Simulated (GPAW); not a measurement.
# Optical spectrum of KF (Carobbiite), level by level

Aim: to see which settings the spectrum of KF (Carobbiite) depends on, and what each costs.

Method: DFT, LDA, plane-wave PAW (GPAW data sets), scalar-relativistic, RPA, optical limit, in GPAW 26.7.0.

**1. The structure**

Symmetry: Fm-3m, No. 225, cubic system. The conventional cell has a = 5.344 Å, b = 5.344 Å, c = 5.344 Å, α = 90.00°, β = 90.00°, γ = 90.00°. K has 6 F at 2.67 Å nearest. F has 6 K at 2.67 Å nearest. Farther neighbours and most contacts between anions are not listed.

As a file:

```
K F
1.0
     0.00000    2.67185    2.67185
     2.67185    0.00000    2.67185
     2.67185    2.67185    0.00000
K F
1 1
Direct
  0.00000 0.00000 0.00000
  0.50000 0.50000 0.50000
```

**2. Ground state**

The self-consistent density comes first; it also tells whether there is a gap, which decides the occupations and the need for a Drude term.

This step: DFT, LDA, plane-wave PAW (GPAW data sets), scalar-relativistic, ground state (GPAW 26.7.0).

The input, gs.py:

```python
from ase import Atoms
from ase.dft.bandgap import bandgap
from gpaw import GPAW, PW, FermiDirac

atoms = Atoms(['K', 'F'],
              cell=[[0.000000000000, 2.671850000000, 2.671850000000],
                    [2.671850000000, 0.000000000000, 2.671850000000],
                    [2.671850000000, 2.671850000000, 0.000000000000]],
              scaled_positions=[[0.000000000000, 0.000000000000, 0.000000000000],
                                [0.500000000000, 0.500000000000, 0.500000000000]],
              pbc=[True, True, True])
atoms.calc = GPAW(mode=PW(400), xc='LDA', kpts={'size': (7, 7, 7), 'gamma': True},
                  occupations=FermiDirac(0.05), maxiter=150, txt='gs.txt')
print('energy (eV)', atoms.get_potential_energy())
print('Fermi level (eV)', atoms.calc.get_fermi_level())
print('valence electrons', atoms.calc.get_number_of_electrons())
print('gap (eV)', bandgap(atoms.calc, output=None)[0])
print('direct gap (eV)', bandgap(atoms.calc, direct=True, output=None)[0])
atoms.calc.write('gs.gpw')
```

The run is started by

```
$ OMP_NUM_THREADS=1 python gs.py
```

Numbers of over 12 decimals in the logs are rounded to 6 here.

The log of the run:

```text
__  _  _
 | _ |_)|_||  |
 |__||  | ||/\| - 26.7.0

Versions:
  Python: 3.12.14
  ASE:    3.29.0
  Numpy:  2.5.5
  Scipy:  1.18.1
  Libxc:  7.0.0

Input parameters:
  mode=PW(ecut=400.0),
  kpts=MonkhorstPack(size=(7, 7, 7), gamma=True),
  maxiter=150,
  occupations=Occupations(name='fermi-dirac', width=0.05, fixmagmom=False),
  xc=XC(name='LDA')

Diagonalizing LCAO Hamiltonian
Converting LCAO to pw mode

[...]
|          1 |       -19.225 |     2.000 |
|          2 |        -9.907 |     2.000 |
[...]
|          7 |        -0.803 |     2.000 |
|          8 |         4.988 |     0.000 |

Gap: 5.791 eV
Transition (v -> c):
  (s=0, k=0, n=7, [0.00, 0.00, 0.00]) -> (s=0, k=0, n=8, [0.00, 0.00, 0.00])
No difference between direct/indirect transitions

--- standard output ---
energy (eV) -8.038461
Fermi level (eV) 1.027347
valence electrons 16.0
gap (eV) 5.791355
direct gap (eV) 5.791355
[key lines of the parts left out:]
Converged in 10 steps
Free energy:      -8.038461
dipole moment: (-19.407852, -19.407852, -19.407852)  # |e|*Ang
```

It took 4.4 s on 1 thread of Arm Neoverse V1, shared host; peak memory 0.12 GiB.

Read-outs, printed or worked out from the files:

```
energy                 : -8.038 eV
Fermi energy           : 1.027 eV
gap on the k-mesh      : 5.791 eV
direct gap on the mesh : 5.791 eV
electrons              : 16
```

There is a gap, 5.79 eV on this mesh (points off the mesh can give less), so no carriers' term is needed.

**3. Bands for the response**

At the fixed density, many empty bands are solved on the mesh of the response, since the spectrum sums over them.

This step: DFT, LDA, plane-wave PAW (GPAW data sets), scalar-relativistic, bands at fixed density (GPAW 26.7.0).

The input, nscf.py:

```python
from ase.dft.bandgap import bandgap
from gpaw import GPAW, FermiDirac

calc = GPAW('gs.gpw').fixed_density(kpts={'size': (16, 16, 16), 'gamma': True}, nbands=35, convergence={'bands': 29},
                                    occupations=FermiDirac(0.001), txt='nscf.txt')
print('gap (eV)', bandgap(calc, output=None)[0])
print('direct gap (eV)', bandgap(calc, direct=True, output=None)[0])
print('top band over the Fermi level (eV)', min(calc.get_eigenvalues(kpt=k)[28] for k in range(len(calc.get_ibz_k_points()))) - calc.get_fermi_level())
calc.write('full.gpw', mode='all')
```

The run is started by

```
$ OMP_NUM_THREADS=1 python nscf.py
```

The log of the run:

```text
Diagonalizing LCAO Hamiltonian
Converting LCAO to pw mode
convergence criteria:
- Maximum integral of absolute [eigenst]ate change: 4e-08 eV^2 / valence electron
maximum number of iterations: 150

SCF iterations
|iter     |      energy | eigst |  dens |
|iter:   1||             | +3.38 |       |
|iter:   2||             | +1.78 |       |
|iter:   3||             | -0.27 |       |
[...]
|iter:   7||             | -6.18 |       |
|iter:   8||             | -7.22 |       |
|iter:   9||             | -7.88c|       |
SCF steps: 9
  __  _  _
 | _ |_)|_||  |
 |__||  | ||/\| - 26.7.0

Versions:
  Python: 3.12.14
  ASE:    3.29.0
  Numpy:  2.5.5
  Scipy:  1.18.1
  Libxc:  7.0.0

Input parameters:
  mode=PW(ecut=400.0),
  convergence={'bands': 29},
  gpts=array([18, 18, 18]),
  kpts=MonkhorstPack(size=(16, 16, 16), gamma=True),
  maxiter=150,
  nbands=35,
  occupations=Occupations(name='fermi-dirac', width=0.001, fixmagmom=False),
  parallel={},
  xc=XC(name='LDA')

--- standard output ---
gap (eV) 5.779539
direct gap (eV) 5.791355
top band over the Fermi level (eV) 31.410440
```

The job ended after 71 s (1 thread; peak memory 0.2 GiB).

Read-outs, printed or worked out from the files:

| Quantity | Value |
| --- | --- |
| gap on the k-mesh | 5.780 eV |

**4. Dielectric function, RPA**

Local fields let the induced charge screen the field inside the cell, which as a rule lowers ε, most along directions where the density is uneven.

This step: DFT, LDA, plane-wave PAW (GPAW data sets), scalar-relativistic, RPA, optical limit (GPAW 26.7.0).

The input, df.py:

```python
from gpaw.response.df import DielectricFunction

df = DielectricFunction('full.gpw', frequencies={'type': 'nonlinear', 'domega0': 0.03, 'omega2': 8},
                        ecut=30,
                        eta=0.1,
                        nbands=29,
                        txt='df.txt')
for direction in ['x']:
    df.get_dielectric_function(xc='RPA', direction=direction, filename=f'df_{direction}.csv')
```

The run is started by

```
$ OMP_NUM_THREADS=1 python df.py
```

The log of the run:

```text
Using integrator: PointIntegrator
NonLinearFrequencyDescriptor(from 0.000 to 64.253 eV, 496 points)
Nonperiodic BCs:  [False False False]
Using integrator: PointIntegrator
NonLinearFrequencyDescriptor(from 0.000 to 64.253 eV, 496 points)
Nonperiodic BCs:  [False False False]

Calculating chi0 body with:
    Ground state adapter containing:
    Number of spins: 1
    Number of kpoints: 4096
    Number of irreducible kpoints: 145
    Number of completely occupied states: 8
    Number of partially occupied states: 8

    Linear response parametrization:
    q_c: [0.0, 0.0, 0.0]
[...]
Calculating chi0 optical extensions with:
    Ground state adapter containing:
    Number of spins: 1
    Number of kpoints: 4096
    Number of irreducible kpoints: 145
    Number of completely occupied states: 8
    Number of partially occupied states: 8

    Linear response parametrization:
    Number of frequency points: 496
    Planewave cutoff: 30.0
    Number of bands: 29
    Number of planewaves: 15
    Broadening (eta): 0.1
Integrating chi0 head and wings.

Symmetries of q_c:
    Direct symmetries (Uq -> q): 48
    Indirect symmetries (TUq -> q): 0
In total 48 allowed symmetries.

145 groups of equivalent kpoints. 96.4599609375% reduction.

Integral kind: spectral function wings
```

Elapsed: 12 s, on 1 thread; peak memory 0.2 GiB.

This step gave:

```
electronic dielectric constant ε∞, mean over x, y and z (by symmetry where fewer were run) : 1.990
main peak of Im epsilon, first axis                                                        : 25.49 eV
```

The Im ε, E ∥ x has structure finer than the step of the table below, so its rows give means over 1 eV, whole bins alone (the curve runs from 0 to 29.9 eV). Peaks (eV: height): 10.2: 1.71, 11.7: 1.34, 13.4: 1.24, 14.9: 0.967, 18.5: 1.34, 25.4: 2.69.

Values under the direct gap are tails of Lorentzian lines. The Im ε, E ∥ x by photon energy; means over each step:

```
photon energy (eV)  Im ε, E ∥ x
                 1      0.00138
                 2      0.00298
                 3      0.00519
                 4      0.00900
                 5       0.0201
                 6        0.221
                 7        0.493
                 8        0.719
                 9         1.14
                10         1.48
                11        0.764
                12         1.03
                13         1.06
                14        0.741
                15        0.800
                16        0.714
                17        0.497
                18        0.992
                19         1.14
                20        0.485
                21        0.636
                22        0.757
                23        0.764
                24         1.21
                25         1.91
                26         1.77
                27         1.20
                28         1.28
                29        0.894
```

**5. Broadening, 0.3 eV**

The broadening is typed; it stands in for lifetimes and for the finite mesh, and it sets peak heights.

Changes to df.py since step 4:

```diff
@@ -4,3 +4,3 @@
                         ecut=30,
-                        eta=0.1,
+                        eta=0.3,
                         nbands=29,
```

The run is started by

```
$ OMP_NUM_THREADS=1 python df.py
```

The log of the run:

```text
Using integrator: PointIntegrator
NonLinearFrequencyDescriptor(from 0.000 to 64.253 eV, 496 points)
Nonperiodic BCs:  [False False False]
Using integrator: PointIntegrator
NonLinearFrequencyDescriptor(from 0.000 to 64.253 eV, 496 points)
Nonperiodic BCs:  [False False False]

Calculating chi0 body with:
    Ground state adapter containing:
    Number of spins: 1
    Number of kpoints: 4096
    Number of irreducible kpoints: 145
    Number of completely occupied states: 8
    Number of partially occupied states: 8

    Linear response parametrization:
    q_c: [0.0, 0.0, 0.0]
[...]
Calculating chi0 optical extensions with:
    Ground state adapter containing:
    Number of spins: 1
    Number of kpoints: 4096
    Number of irreducible kpoints: 145
    Number of completely occupied states: 8
    Number of partially occupied states: 8

    Linear response parametrization:
    Number of frequency points: 496
    Planewave cutoff: 30.0
    Number of bands: 29
    Number of planewaves: 15
    Broadening (eta): 0.3
Integrating chi0 head and wings.

Symmetries of q_c:
    Direct symmetries (Uq -> q): 48
    Indirect symmetries (TUq -> q): 0
In total 48 allowed symmetries.

145 groups of equivalent kpoints. 96.4599609375% reduction.

Integral kind: spectral function wings
```

Run time: 12 s. Hardware: 1 thread; peak memory 0.21 GiB.

Numbers from this step:

```
electronic dielectric constant ε∞, mean over x, y and z (by symmetry where fewer were run) : 1.99
main peak of Im epsilon, first axis                                                        : 25.50 eV
```

The Im ε has structure finer than the step of the table below, so its rows give means over 1 eV, whole bins alone (the curve runs from 0 to 29.9 eV). Peaks (eV: height): base run 10.2: 1.71, 11.7: 1.34, 13.4: 1.24, 14.9: 0.967, 18.5: 1.34, 25.4: 2.69; broadening, 0.3 eV 10.0: 1.39, 11.6: 1.11, 18.6: 1.16, 25.4: 2.05.

The runs together. The Im ε by photon energy; means over each step:

```
photon energy (eV)  base run  broadening, 0.3 eV
                 1   0.00138             0.00412
                 2   0.00298             0.00892
                 3   0.00519              0.0155
                 4   0.00900              0.0268
                 5    0.0201              0.0576
                 6     0.221               0.243
                 7     0.493               0.488
                 8     0.719               0.720
                 9      1.14                1.08
                10      1.48                1.29
                11     0.764               0.874
                12      1.03               0.989
                13      1.06               0.991
                14     0.741               0.788
                15     0.800               0.778
                16     0.714               0.702
                17     0.497               0.573
                18     0.992               0.937
                19      1.14                1.03
                20     0.485               0.579
                21     0.636               0.653
                22     0.757               0.760
                23     0.764               0.817
                24      1.21                1.20
                25      1.91                1.76
                26      1.77                1.66
                27      1.20                1.22
                28      1.28                1.21
                29     0.894               0.879
```

ε∞ stays at 1.99 and the main peak stays at 25.5 eV, at about the same cost with the bands' step included (this step alone took 12 s, against 12 s).

**6. Scissors of 1 eV**

A scissors shift moves all empty bands up rigidly, as a cheap stand-in for the quasiparticle correction.

Changes to df.py since step 5:

```diff
@@ -4,4 +4,5 @@
                         ecut=30,
-                        eta=0.3,
+                        eta=0.1,
                         nbands=29,
+                        eshift=1,
                         txt='df.txt')
```

The run is started by

```
$ OMP_NUM_THREADS=1 python df.py
```

The log of the run:

```text
Using integrator: PointIntegrator
NonLinearFrequencyDescriptor(from 0.000 to 64.253 eV, 496 points)
Nonperiodic BCs:  [False False False]
Using integrator: PointIntegrator
NonLinearFrequencyDescriptor(from 0.000 to 64.253 eV, 496 points)
Nonperiodic BCs:  [False False False]

Calculating chi0 body with:
    Ground state adapter containing:
    Number of spins: 1
    Number of kpoints: 4096
    Number of irreducible kpoints: 145
    Number of completely occupied states: 8
    Number of partially occupied states: 8

    Linear response parametrization:
    q_c: [0.0, 0.0, 0.0]
[...]
Calculating chi0 optical extensions with:
    Ground state adapter containing:
    Number of spins: 1
    Number of kpoints: 4096
    Number of irreducible kpoints: 145
    Number of completely occupied states: 8
    Number of partially occupied states: 8

    Linear response parametrization:
    Number of frequency points: 496
    Planewave cutoff: 30.0
    Number of bands: 29
    Number of planewaves: 15
    Broadening (eta): 0.1
Integrating chi0 head and wings.

Symmetries of q_c:
    Direct symmetries (Uq -> q): 48
    Indirect symmetries (TUq -> q): 0
In total 48 allowed symmetries.

145 groups of equivalent kpoints. 96.4599609375% reduction.

Integral kind: spectral function wings
```

It took 12 s on 1 thread; peak memory 0.21 GiB.

Numbers from this step:

| Property | Result |
| --- | --- |
| electronic dielectric constant ε∞, mean over x, y and z (by symmetry where fewer were run) | 1.926 |
| main peak of Im epsilon, first axis | 26.50 eV |

The Im ε has structure finer than the step of the table below, so its rows give means over 1 eV, whole bins alone (the curve runs from 0 to 29.9 eV). Peaks (eV: height): base run 10.2: 1.71, 11.7: 1.34, 13.4: 1.24, 14.9: 0.967, 18.5: 1.34, 25.4: 2.69; scissors of 1 eV 11.2: 1.71, 12.7: 1.34, 14.4: 1.24, 15.8: 0.985, 19.6: 1.34, 26.4: 2.63.

The runs together. Table of Im ε by photon energy; means over each step:

```
photon energy (eV)  base run  scissors of 1 eV
                 1   0.00138           0.00102
                 2   0.00298           0.00216
                 3   0.00519           0.00360
                 4   0.00900           0.00570
                 5    0.0201           0.00943
                 6     0.221            0.0204
                 7     0.493             0.222
                 8     0.719             0.494
                 9      1.14             0.720
                10      1.48              1.14
                11     0.764              1.49
                12      1.03             0.766
                13      1.06              1.03
                14     0.741              1.06
                15     0.800             0.743
                16     0.714             0.801
                17     0.497             0.714
                18     0.992             0.498
                19      1.14             0.994
                20     0.485              1.14
                21     0.636             0.487
                22     0.757             0.637
                23     0.764             0.758
                24      1.21             0.763
                25      1.91              1.21
                26      1.77              1.91
                27      1.20              1.78
                28      1.28              1.21
                29     0.894              1.29
```

ε∞ goes from 1.99 to 1.93 and the main peak goes from 25.5 to 26.5 eV, at about the same cost with the bands' step included (this step alone took 12 s, against 12 s).

(Continued in part 2 of 2.)

[Machine, clock and banner lines and Python warnings are left out of the logs.]

[Logs are printed without paths, hosts, clocks, repeated set-up lines and the standing remarks that a program may print on its own settings, such as how far it seeks lower states.]

[Hosts, paths, dates, database ids (printed as entryN), source tags and the programs' standing remarks are cut or masked in the printed files.]
